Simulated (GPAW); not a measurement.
An input for GPAW 26.7.0 (SnSe (Pnma)):

```python
import json
import numpy as np
from gpaw.mpi import world
from ase import Atoms
from gpaw import GPAW, PW, FermiDirac

atoms = Atoms(['Sn', 'Sn', 'Sn', 'Sn', 'Se', 'Se', 'Se', 'Se'],
    cell=[[11.4200000000, 0.0000000000, 0.0000000000],
      [0.0000000000, 4.1900000000, 0.0000000000],
      [0.0000000000, 0.0000000000, 4.4600000000]],
    scaled_positions=[[0.1230000000, 0.2500000000, 0.0910000000],
      [0.3770000000, 0.7500000000, 0.5910000000],
      [0.6230000000, 0.2500000000, 0.4090000000],
      [0.8770000000, 0.7500000000, 0.9090000000],
      [0.3570000000, 0.2500000000, 0.0160000000],
      [0.1430000000, 0.7500000000, 0.5160000000],
      [0.8570000000, 0.2500000000, 0.4840000000],
      [0.6430000000, 0.7500000000, 0.9840000000]],
    pbc=(True, True, True))
calc = GPAW(mode=PW(450),
    xc='PBE',
    kpts={'size': (2, 6, 6), 'gamma': True},
    occupations=FermiDirac(0.001),
    nbands=-10,
    convergence={'density': 1e-6, 'bands': -3},
    maxiter=100,
    txt='gs.txt')
atoms.calc = calc
res = {'energy': atoms.get_potential_energy()}
kpts = calc.get_ibz_k_points()
res['kpts'] = kpts
res['eigenvalues'] = [calc.get_eigenvalues(kpt=k) for k in range(len(kpts))]
res['n_electrons'] = calc.get_number_of_electrons()
calc.write('gs.gpw')

if world.rank == 0:
    with open('result.json', 'w') as f:
        json.dump(res, f, default=lambda x: x.tolist())
```

The database entry behind the starting cell differs from later determinations by our own check (an axis about 0.9 % long against later determinations), so it need not match the best structure at ambient conditions.

```sh
mpirun -n 8 gpaw python run.py
```

**Question.** Estimate wall time and host memory on 8 MPI ranks of Arm Neoverse V1, shared host.

It took 58 s; on shared hardware allow 29 s to 1.9 min. Peak host memory was 1.8 GiB.

[Paths, hosts, dates, memory and timing lines, banners, echoed tables and standing remarks are left out of the program output.]

[Logs are printed without paths, hosts, clocks, repeated set-up lines and the standing remarks that a program may print on its own settings, such as how far it seeks lower states.]

[Runs of the session that timed out or met a known fault of the program may be left out.]

[Hosts, paths, dates, database ids (printed as entryN), source tags and the programs' standing remarks are cut or masked in the printed files.]
